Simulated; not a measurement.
Wanted: a large anisotropy of ε∞ with the onset over 2 eV, as computed with an electronic-structure code, PBE, independent particles, without spin-orbit coupling.

**Question.** Which candidate fits best?
A. BN (P6_3/mmc)
B. CsPbCl3 (Pm-3m)
C. TiO2 (I4_1/amd)
D. ZnCu2SnS4 (I-4)
E. CdS (P6_3mc)

**Answer.** A. BN: onset 4.69 eV, n(1550 nm) = 2.21, ε∞ 4.84/3.02; CdS: onset 1.23 eV, n(1550 nm) = 2.58, ε∞ 6.38/6.44; TiO2: onset 2.46 eV, n(1550 nm) = 2.66, ε∞ 6.93/6.56; CsPbCl3: onset 1.95 eV, n(1550 nm) = 2.10, ε∞ 4.30; ZnCu2SnS4: onset 0.47 eV, n(1550 nm) = 3.34, ε∞ 10.99/11.19. Onset means α over 10⁴ cm⁻¹ along the first axis, or the direct gap if that lies higher, at a semilocal gap, which is as a rule too small; an indirect gap lets a real crystal absorb weakly lower down.

Measured cost of this study's runs, whether or not they are used above (PBE, cutoff 420 eV), on shared hosts:

| run | formula | atoms | k-mesh | dense mesh | hardware | wall time |
| --- | --- | --- | --- | --- | --- | --- |
| SCF and bands | BN | 4 | 10×10×4 | – | 4 threads of Arm Neoverse V1 | 0.81 s |
| SCF and optical response | BN | 4 | 10×10×4 | 15×15×5 | 4 threads of Arm Neoverse V1 | 8.3 s |
| SCF and bands | CdS | 4 | 6×6×4 | – | 4 threads of Intel Xeon Platinum 8375C at 2.90GHz (Ice Lake) | 2.5 s |
| SCF and optical response | CdS | 4 | 6×6×4 | 9×9×5 | 4 threads of Intel Xeon Platinum 8375C at 2.90GHz (Ice Lake) | 47 s |
| SCF and bands | TiO2 | 6 | 8×8×8 | – | 4 threads of Arm Neoverse V2 | 4 s |
| SCF and optical response | TiO2 | 6 | 8×8×8 | 8×8×8 | 4 threads of Arm Neoverse V2 | 25 s |
| SCF and bands | CsPbCl3 | 5 | 4×4×4 | – | 4 threads of AMD EPYC 9R45 (Zen 5) | 1.1 s |
| SCF and optical response | CsPbCl3 | 5 | 4×4×4 | 6×6×6 | 4 threads of AMD EPYC 9R45 (Zen 5) | 8.9 s |
| SCF and bands | ZnCu2SnS4 | 8 | 6×6×6 | – | 4 threads of Arm Neoverse V2 | 20 s |
| SCF and optical response | ZnCu2SnS4 | 8 | 6×6×6 | 6×6×6 | 4 threads of Arm Neoverse V2 | 3 min |
